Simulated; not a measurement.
**P-1 (COD entry) HgC4F6, size series (44 atoms): cost and accuracy of settings**

Aim: see how far forces, energy, pressure and gap of P-1 (COD entry) HgC4F6, size series (44 atoms) move when the settings change, and what each change costs. A setting counts as converged where the r.m.s. difference of forces stays under 1 % of the r.m.s. force.

Main program and level: unnamed code; Kohn-Sham DFT, PBE, PAW (set soft_2), plane waves.

### 1. Set-up

The cell holds 44 atoms: 4 Hg, 16 C and 24 F. Cell: a = 9.912 Å, b = 11.466 Å, c = 6.394 Å, α = 104.6°, β = 109.3°, γ = 107.2°. It derives from HgC4F6 (P-1, COD entry), repeated 2×2×1. P-1 (COD entry) HgC4F6 (cell 4.956, 5.733, 6.394, 104.6, 109.3, 107.2), 2 x 2 x 1 conventional cells; ideal positions.

Limits known from the start: The cell is under 6 Å thick along one periodic direction, so every atom has periodic images of itself close by, which move with it. The levels lack spin–orbit coupling, which is large for the heavy elements here.

### 2. Plane-wave single point

The first run fixes the reference, at a cutoff of 420 eV.

Contents of input.yaml:

```yaml
crystal:
  lattice:
    - [9.912, 0.0, 0.0]
    - [-3.38294, 10.95559, 0.0]
    - [-2.11542, -2.33664, 5.56312]
  atoms:
    - { symbol: Hg, position: [0.0, 0.0, 0.0] }
    - { symbol: C, position: [0.1055, 0.0655, 0.8091] }
    - { symbol: C, position: [0.3945, 0.4345, 0.1909] }
    - { symbol: C, position: [0.096, 0.162, 0.7372] }
    - { symbol: C, position: [0.404, 0.338, 0.2628] }
    - { symbol: F, position: [0.19405, 0.00635, 0.7443] }
    - { symbol: F, position: [0.30595, 0.49365, 0.2557] }
    - { symbol: F, position: [0.1653, 0.2052, 0.617] }
    - { symbol: F, position: [0.3347, 0.2948, 0.383] }
    - { symbol: F, position: [0.014, 0.22935, 0.7829] }
    - { symbol: F, position: [0.486, 0.27065, 0.2171] }
    - { symbol: Hg, position: [0.0, 0.5, 0.0] }
    - { symbol: C, position: [0.1055, 0.5655, 0.8091] }
    - { symbol: C, position: [0.3945, 0.9345, 0.1909] }
    - { symbol: C, position: [0.096, 0.662, 0.7372] }
    - { symbol: C, position: [0.404, 0.838, 0.2628] }
    - { symbol: F, position: [0.19405, 0.50635, 0.7443] }
    - { symbol: F, position: [0.30595, 0.99365, 0.2557] }
    - { symbol: F, position: [0.1653, 0.7052, 0.617] }
    - { symbol: F, position: [0.3347, 0.7948, 0.383] }
    - { symbol: F, position: [0.014, 0.72935, 0.7829] }
    - { symbol: F, position: [0.486, 0.77065, 0.2171] }
    - { symbol: Hg, position: [0.5, 0.0, 0.0] }
    - { symbol: C, position: [0.6055, 0.0655, 0.8091] }
    - { symbol: C, position: [0.8945, 0.4345, 0.1909] }
    - { symbol: C, position: [0.596, 0.162, 0.7372] }
    - { symbol: C, position: [0.904, 0.338, 0.2628] }
    - { symbol: F, position: [0.69405, 0.00635, 0.7443] }
    - { symbol: F, position: [0.80595, 0.49365, 0.2557] }
    - { symbol: F, position: [0.6653, 0.2052, 0.617] }
    - { symbol: F, position: [0.8347, 0.2948, 0.383] }
    - { symbol: F, position: [0.514, 0.22935, 0.7829] }
    - { symbol: F, position: [0.986, 0.27065, 0.2171] }
    - { symbol: Hg, position: [0.5, 0.5, 0.0] }
    - { symbol: C, position: [0.6055, 0.5655, 0.8091] }
    - { symbol: C, position: [0.8945, 0.9345, 0.1909] }
    - { symbol: C, position: [0.596, 0.662, 0.7372] }
    - { symbol: C, position: [0.904, 0.838, 0.2628] }
    - { symbol: F, position: [0.69405, 0.50635, 0.7443] }
    - { symbol: F, position: [0.80595, 0.99365, 0.2557] }
    - { symbol: F, position: [0.6653, 0.7052, 0.617] }
    - { symbol: F, position: [0.8347, 0.7948, 0.383] }
    - { symbol: F, position: [0.514, 0.72935, 0.7829] }
    - { symbol: F, position: [0.986, 0.77065, 0.2171] }
kpoints:
  mp_grid: { grid: [2, 1, 3] }
hamiltonian:
  xc: pbe
scf:
  occupations: { method: fermi_dirac, width: 0.025 }
output:
  forces: true
  stress: true
  populations: true
  dos:
    method: { smearing: { sigma: 0.1 } }
    de: 0.1
    projected: { site_lists: { C: [C], F: [F], Hg: [Hg] } }
  eigenvalues: true
  write_density: true
  write_potential: true
  volumetric_format: npy
```

Launch:

```
$ dft run input.yaml --threads 4 --pin off --max-ram 8192MiB --backend cpu --events-out ev --progress --plain --runs-dir out
```

Numbers of over 12 decimals in the logs are rounded to 6 here.

Log:

```text
Engine: dft, aarch64-unknown-linux-gnu
Pseudopotentials: kind: paw
Pseudopotential: Hg, paw, valence charge 20, recommended cutoff 420 eV (normal), Hg.paw
Pseudopotential: C, paw, valence charge 4, recommended cutoff 420 eV (normal), C.paw
Pseudopotential: F, paw, valence charge 7, recommended cutoff 420 eV (normal), F.paw
[... 5 lines on functional and potentials left out ...]
Crystal: 44 atoms, lattice volume = 604.109 Å³
Basis set: ecut = 420 eV, 11823 PW (Γ), exchange–correlation on 144×160×90 points (8 copies of the dense FFT grid, shifted against one another)
Bands: 200, of which v1, the nominal top of the filled ones, is band 156 counted from 1 (155 counted from 0)
Symmetry: 8 space group operations
Space group: P-1 (ITA 2), of the structure as read, at distance tolerance 8.5e-5 Å
k-points: 4 of 6
[... 7 lines on functional and potentials left out ...]
Initial density: superposition of atomic densities (neutral atoms: chi_scale 0, normalization atom), corrected by the library's trained network
Initial wavefunctions: pseudopotential atomic-orbital guess
Functional: x = pbe(κ = 0.804, μ = 0.219515), c = pbe(β = 0.066725)
SCF iter   1: F=—  HF=-78637.462858 eV  |F-HF|=—  |Δ(HF+E_count)|=         —  Δρ=2.39e-3  dr2=9.90e-3  ethr=1.77e-3  ⟨swp⟩=5.8  Hψ=3037  notcnv=0  defer=73
preconditioner: auto → Resta (q_TF=auto, 2.444 Å⁻¹)  ε∞=3.2  [insulator: Δε(μ)=3.616 eV  Ē_g=17.121 eV  σ=0.025 eV  W_gap=1.00  n_scr=150 (ndim 8)  ℏωp=25.3 eV  f_vac=0.208  D(μ)=0.00/eV (n_scr^D=0)  ε∞_Penn≈3.2]
SCF iter   2: F=—  HF=-78637.482027 eV  |F-HF|=—  |Δ(HF+E_count)|=   1.92e-2  Δρ=1.32e-3  dr2=3.07e-3  ethr=3.17e-6  ⟨swp⟩=2.2  Hψ=1511  notcnv=0  defer=142
SCF iter   3: F=—  HF=-78637.489804 eV  |F-HF|=—  |Δ(HF+E_count)|=   7.78e-3  Δρ=4.55e-4  dr2=7.89e-4  ethr=9.85e-7  ⟨swp⟩=2.0  Hψ=1148  notcnv=0  defer=142
SCF iter   4: F=—  HF=-78637.490340 eV  |F-HF|=—  |Δ(HF+E_count)|=   5.35e-4  Δρ=1.02e-4  dr2=4.86e-5  ethr=2.53e-7  ⟨swp⟩=2.0  Hψ=1118  notcnv=0  defer=142
SCF iter   5: F=—  HF=-78637.490224 eV  |F-HF|=—  |Δ(HF+E_count)|=   1.16e-4  Δρ=3.96e-5  dr2=7.89e-6  ethr=1.56e-8  ⟨swp⟩=2.0  Hψ=1213  notcnv=0  defer=142
SCF iter   6: F=—  HF=-78637.490229 eV  |F-HF|=—  |Δ(HF+E_count)|=   5.29e-6  Δρ=2.12e-5  dr2=1.86e-6  ethr=2.53e-9  ⟨swp⟩=2.0  Hψ=1214  notcnv=0  defer=142
SCF iter   7: F=—  HF=-78637.490229 eV  |F-HF|=—  |Δ(HF+E_count)|=   1.88e-7  Δρ=5.11e-6  dr2=1.52e-7  ethr=5.96e-10  ⟨swp⟩=2.0  Hψ=1209  notcnv=0  defer=142
SCF iter   8: F=-78637.490229 eV  HF=-78637.490229 eV  |F-HF|=1.55e-8  |Δ(HF+E_count)|=   7.96e-8  Δρ=2.50e-6  dr2=2.78e-8  ethr=3.21e-11  ⟨swp⟩=16.2  Hψ=6205  notcnv=0
SCF 1 converged in 8 iterations: F = -78637.490229 eV  dr2 = 2.78e-8
  greatest PAW one-centre occupation: 1.000 electrons in one spin orbital (limit 2), on the Hg atom at site 33 (counted from 0), in its partial waves of l = 0
SCF converged after 8 iterations
Free energy (F): -78637.490229 eV
Harris-Foulkes:  -78637.490229 eV  (|F-HF|=1.55e-8)
Internal energy: -78637.490229 eV  (E = F + TS)
E sigma→0 (E₀):  -78637.490229 eV
Fermi energy:    5.415122 eV
--- Per-component energies (eV) ---
  E_band       = -4084.052018
  E_kinetic    = 8814.609802
  E_local      = -33395.974073  (includes V_loc(G=0)·N_el)
  E_nonlocal   = 2480.657272
  E_hartree    = 12948.060429
  E_xc         = -3540.843927
  E_vxc        = -4423.204647  (∫ρ·V_xc dr)
  E_paw        = -46176.299778  (= ΣΔE_a)
  E_vpaw       = -3456.306582  (= ΣTr[D̂ρ^β])
  E_aug_tail   = 0.053286  (compensation charges beyond the density's cutoff)
  E_ewald      = -19767.753240
  E_smearing   = -0.000000  (= −TS)
  E_closure    = -0.000000  (closes the sum)
  Σ components = -78637.490229   (vs F -78637.490229, Δ=0.00e0)
--- Forces (eV/Å), atoms counted from 1 ---
  atom   1  Hg    -0.00000000    -0.00000000    -0.00000000
  atom   2  C      0.17180151    -0.29713839     0.02340348
  atom   3  C     -0.17180151     0.29713839    -0.02340348
  atom   4  C     -0.75847764    -0.07570423     0.47205838
  atom   5  C      0.75847764     0.07570423    -0.47205838
  atom   6  F      0.49616874    -0.11350586    -0.21721680
  atom   7  F     -0.49616874     0.11350586     0.21721680
  atom   8  F      1.31167051     1.22774302    -1.13120339
  atom   9  F     -1.31167051    -1.22774302     1.13120339
  atom  10  F     -0.45699850     0.02474637     0.13241984
  atom  11  F      0.45699850    -0.02474637    -0.13241984
  atom  12  Hg    -0.00000000     0.00000000     0.00000000
  atom  13  C      0.17180151    -0.29713839     0.02340348
  atom  14  C     -0.17180151     0.29713839    -0.02340348
[...]
atom  43  F     -0.45699850     0.02474637     0.13241984
  atom  44  F      0.45699850    -0.02474637    -0.13241984
  max |Σ_I F_I| component: 5.00e-16 eV/Å
--- Stress (GPa, compression-positive) ---
        8.712953       2.839298      -4.177214
        2.839300       9.229792      -4.320739
       -4.177217      -4.320734       6.233454
  P = ⅓ Tr σ = 8.0587 GPa (80.587 kbar)
--- Band table (eV) ---
  k-point 0: bands = ["-110.6112", "-110.6112", "-110.6112", "-110.6112", [... 184 levels ...], "12.2654", "12.3433", "12.4164", "12.9518", "13.3440", "13.6250", "13.7581", "13.8465", "13.8497", "13.9003", "14.3889", "14.3998"]
[...]
--- Löwdin populations: 44 sites ---
  site symbol       q [e]
     0     Hg     18.8861
     1      C      4.2136
     2      C      4.2136
[...]
43      F      7.2079
  spilling = 0.007655 (of n_electrons = 312.000000)
```

It took 17 s on 4 threads of Arm Neoverse V2, shared host; peak memory 2.4 GiB.

Reading the cycles: dr2 is the Hartree energy of the density residual (eV), the measure of convergence; HF is the Harris–Foulkes estimate of the energy, which meets the free energy F at convergence.

The run gave:

- free energy: -78637.4902 eV
- free energy per atom: -1787.2157 eV/atom
- SCF cycles: 8
- pressure: 8.059 GPa
- r.m.s. force component: 0.6012 eV/Å
- longest force: 2.123 eV/Å
- Fermi energy: 5.415 eV
- gap (highest filled to lowest empty level): 3.611 eV
- spilling of the projection: 0.007655

The r.m.s. force component of 0.60 eV/Å and the pressure of 8.1 GPa set the scale for the differences below.

### 3. Cutoff 500 eV

The basis is enlarged, to see how much basis error the reference still holds. It goes from 420 to 500 eV.

Changes to input.yaml since step 2:

```diff
@@ -16,3 +16,3 @@
   stress: true
-  populations: true
+  populations: intrinsic
   dos:
@@ -22,4 +22,3 @@
   eigenvalues: true
-  write_density: true
-  write_potential: true
-  volumetric_format: npy
+basis:
+  ecutwfc: "500 eV"
```

Log:

```text
[...]
Crystal: 44 atoms, lattice volume = 604.109 Å³
Basis set: ecut = 500 eV, 15353 PW (Γ), exchange–correlation on 150×180×96 points (8 copies of the dense FFT grid, shifted against one another)
Bands: 200, of which v1, the nominal top of the filled ones, is band 156 counted from 1 (155 counted from 0)
Symmetry: 8 space group operations
[...]
k-points: 4 of 6
[...]
SCF iter   1: F=—  HF=-78637.649005 eV  |F-HF|=—  |Δ(HF+E_count)|=         —  Δρ=2.57e-3  dr2=1.07e-2  ethr=1.77e-3  ⟨swp⟩=5.8  Hψ=3090  notcnv=0  defer=66
[...]
SCF iter   7: F=—  HF=-78637.676945 eV  |F-HF|=—  |Δ(HF+E_count)|=   1.05e-8  Δρ=4.83e-6  dr2=1.50e-7  ethr=5.04e-10  ⟨swp⟩=2.0  Hψ=1214  notcnv=0  defer=143
SCF iter   8: F=-78637.676945 eV  HF=-78637.676945 eV  |F-HF|=2.75e-9  |Δ(HF+E_count)|=   6.40e-8  Δρ=1.86e-6  dr2=2.02e-8  ethr=3.21e-11  ⟨swp⟩=12.5  Hψ=3975  notcnv=0
SCF 1 converged in 8 iterations: F = -78637.676945 eV  dr2 = 2.02e-8
[...]
SCF converged after 8 iterations
Free energy (F): -78637.676945 eV
[...]
Internal energy: -78637.676945 eV  (E = F + TS)
E sigma→0 (E₀):  -78637.676945 eV
Fermi energy:    5.416135 eV
[...]
Σ components = -78637.676945   (vs F -78637.676945, Δ=0.00e0)
--- Forces (eV/Å), atoms counted from 1 ---
  atom   1  Hg     0.00000000    -0.00000000     0.00000000
  atom   2  C      0.17390534    -0.29463656     0.02101653
  atom   3  C     -0.17390534     0.29463656    -0.02101653
  atom   4  C     -0.75850438    -0.07504319     0.47148428
[...]
atom  44  F      0.45458960    -0.02360206    -0.13162474
  max |Σ_I F_I| component: 2.22e-16 eV/Å
--- Stress (GPa, compression-positive) ---
        8.708265       2.839157      -4.172678
        2.839159       9.234878      -4.315095
       -4.172682      -4.315090       6.240957
  P = ⅓ Tr σ = 8.0614 GPa (80.614 kbar)
--- Band table (eV) ---
[...]
--- intrinsic populations: 44 sites ---
  site symbol       q [e]
     0     Hg     18.9034
     1      C      4.2975
     2      C      4.2975
[...]
43      F      7.2523
  spilling = 0.000000 (of n_electrons = 312.000000)
```

Elapsed: 21 s, on 4 threads; peak memory 3 GiB; 82 s of CPU time.

Forces differ from the reference by 1.6 meV/Å r.m.s., 0.27 % of their size, well within a tolerance of 1 %; the energy by -4.2 meV/atom.

### 4. Cutoff 250 eV

The basis is cut, and this run measures the price in accuracy. It goes from 420 to 250 eV.

Changes to input.yaml since step 3:

```diff
@@ -16,5 +16,5 @@
   stress: true
-  populations: intrinsic
+  populations: true
   dos:
-    method: { smearing: { sigma: 0.1 } }
+    method: { smearing: { sigma: 0.15 } }
     de: 0.1
@@ -23,2 +23,2 @@
 basis:
-  ecutwfc: "500 eV"
+  ecutwfc: "250 eV"
```

Log:

```text
Warning: basis.ecutwfc = 250 eV is below the records' recommended 420 eV, and the density's cutoff is lower with it unless basis.ecutrho_ratio is high enough to keep the records' density cutoff: compare with a run at a higher cutoff
[...]
Crystal: 44 atoms, lattice volume = 604.109 Å³
Basis set: ecut = 250 eV, 5429 PW (Γ), exchange–correlation on 108×120×72 points (8 copies of the dense FFT grid, shifted against one another)
Bands: 200, of which v1, the nominal top of the filled ones, is band 156 counted from 1 (155 counted from 0)
Symmetry: 8 space group operations
[...]
k-points: 4 of 6
[...]
SCF iter   1: F=—  HF=-78554.687924 eV  |F-HF|=—  |Δ(HF+E_count)|=         —  Δρ=7.51e-2  dr2=9.16e0  ethr=1.77e-3  ⟨swp⟩=5.2  Hψ=2899  notcnv=0  defer=88
[...]
SCF iter   9: F=-78551.313101 eV  HF=-78551.313101 eV  |F-HF|=1.13e-8  |Δ(HF+E_count)|=   1.13e-7  Δρ=2.47e-6  dr2=3.23e-8  ethr=3.21e-11  ⟨swp⟩=12.5  Hψ=3937  notcnv=0
SCF 1 converged in 9 iterations: F = -78551.313101 eV  dr2 = 3.23e-8
[...]
SCF converged after 9 iterations
Free energy (F): -78551.313101 eV
[...]
Internal energy: -78551.313101 eV  (E = F + TS)
E sigma→0 (E₀):  -78551.313101 eV
Fermi energy:    5.416458 eV
[...]
--- Forces (eV/Å), atoms counted from 1 ---
  atom   1  Hg     0.00000000     0.00000000     0.00000000
  atom   2  C     -0.56295207    -0.44657790     0.43835340
  atom   3  C      0.56295207     0.44657790    -0.43835340
  atom   4  C     -0.46169914    -0.22782671     0.39368371
  atom   5  C      0.46169914     0.22782671    -0.39368371
  atom   6  F      1.40446213    -0.37148368    -0.46811672
  atom   7  F     -1.40446213     0.37148368     0.46811672
  atom   8  F      1.17727196     1.48558572    -1.16658293
  atom   9  F     -1.17727196    -1.48558572     1.16658293
  atom  10  F     -0.71234097     0.43389520     0.11747844
  atom  11  F      0.71234097    -0.43389520    -0.11747844
  atom  12  Hg     0.00000000     0.00000000    -0.00000000
  atom  13  C     -0.56295207    -0.44657790     0.43835340
  atom  14  C      0.56295207     0.44657790    -0.43835340
[...]
atom  43  F     -0.71234097     0.43389520     0.11747844
  atom  44  F      0.71234097    -0.43389520    -0.11747844
  max |Σ_I F_I| component: 1.22e-15 eV/Å
--- Stress (GPa, compression-positive) ---
       10.919864       1.126619      -4.941350
        1.126620      12.366237      -4.374958
       -4.941352      -4.374954       6.238345
  P = ⅓ Tr σ = 9.8415 GPa (98.415 kbar)
--- Band table (eV) ---
[...]
--- Löwdin populations: 44 sites ---
  site symbol       q [e]
     0     Hg     18.8872
     1      C      4.1942
     2      C      4.1942
[...]
43      F      7.2263
  spilling = 0.007600 (of n_electrons = 312.000000)
```

Run time: 8.4 s. Hardware: 4 threads; peak memory 1.3 GiB; 32 s of CPU time.

The program notes that the cutoff lies under the one recommended for these potentials.

Forces differ from the reference by 359 meV/Å r.m.s., 60 % of their size, far over a tolerance of 1 %; the energy by +1959 meV/atom and the pressure by +1.8 GPa. The setting is coarser than the default on purpose.

### 5. Dispersion D4

Semilocal functionals miss long-range dispersion, so a term for it is added. Such a term doesn't depend on the density, so the levels stay.

This step: Kohn-Sham DFT, PBE+D4, PAW (set soft_2), plane waves.

Changes to input.yaml since step 4:

```diff
@@ -11,2 +11,3 @@
   xc: pbe
+  dispersion: d4
 scf:
@@ -22,3 +23 @@
   eigenvalues: true
-basis:
-  ecutwfc: "250 eV"
```

Log:

```text
[...]
Crystal: 44 atoms, lattice volume = 604.109 Å³
Basis set: ecut = 420 eV, 11823 PW (Γ), exchange–correlation on 144×160×90 points (8 copies of the dense FFT grid, shifted against one another)
Bands: 200, of which v1, the nominal top of the filled ones, is band 156 counted from 1 (155 counted from 0)
Symmetry: 8 space group operations
[...]
k-points: 4 of 6
[...]
SCF iter   1: F=—  HF=-78641.677805 eV  |F-HF|=—  |Δ(HF+E_count)|=         —  Δρ=2.39e-3  dr2=9.90e-3  ethr=1.77e-3  ⟨swp⟩=5.8  Hψ=3037  notcnv=0  defer=73
[...]
SCF iter   7: F=—  HF=-78641.705176 eV  |F-HF|=—  |Δ(HF+E_count)|=   1.88e-7  Δρ=5.11e-6  dr2=1.52e-7  ethr=5.96e-10  ⟨swp⟩=2.0  Hψ=1209  notcnv=0  defer=142
SCF iter   8: F=-78641.705176 eV  HF=-78641.705176 eV  |F-HF|=1.55e-8  |Δ(HF+E_count)|=   7.96e-8  Δρ=2.50e-6  dr2=2.78e-8  ethr=3.21e-11  ⟨swp⟩=12.2  Hψ=3926  notcnv=0
SCF 1 converged in 8 iterations: F = -78641.705176 eV  dr2 = 2.78e-8
[...]
SCF converged after 8 iterations
Free energy (F): -78641.705176 eV
[...]
Internal energy: -78641.705176 eV  (E = F + TS)
E sigma→0 (E₀):  -78641.705176 eV
Fermi energy:    5.415122 eV
[...]
Σ components = -78641.705176   (vs F -78641.705176, Δ=0.00e0)
--- Forces (eV/Å), atoms counted from 1 ---
  atom   1  Hg     0.00000000     0.00000000    -0.00000000
  atom   2  C      0.17940648    -0.29871845     0.02584683
  atom   3  C     -0.17940648     0.29871845    -0.02584683
  atom   4  C     -0.75692089    -0.06621635     0.47337133
[...]
atom  44  F      0.46111609    -0.02970525    -0.13567242
  max |Σ_I F_I| component: 4.16e-16 eV/Å
--- Stress (GPa, compression-positive) ---
        7.552177       2.841835      -4.226946
        2.841837       8.065019      -4.391334
       -4.226950      -4.391329       4.996371
  P = ⅓ Tr σ = 6.8712 GPa (68.712 kbar)
--- Band table (eV) ---
[...]
--- Löwdin populations: 44 sites ---
  site symbol       q [e]
     0     Hg     18.8861
     1      C      4.2136
     2      C      4.2136
[...]
43      F      7.2079
  spilling = 0.007655 (of n_electrons = 312.000000)
```

Wall time 17 s (4 threads); peak memory 2.4 GiB; 66 s of CPU time.

Forces differ from the reference by 4.1 meV/Å r.m.s., 0.68 % of their size; the pressure by -1.2 GPa.

(Continued in part 2 of 2.)

[Logs are printed without paths, hosts, clocks, repeated set-up lines and the standing remarks that a program may print on its own settings, such as how far it seeks lower states.]

[Hosts, paths, dates, database ids (printed as entryN), source tags and the programs' standing remarks are cut or masked in the printed files.]
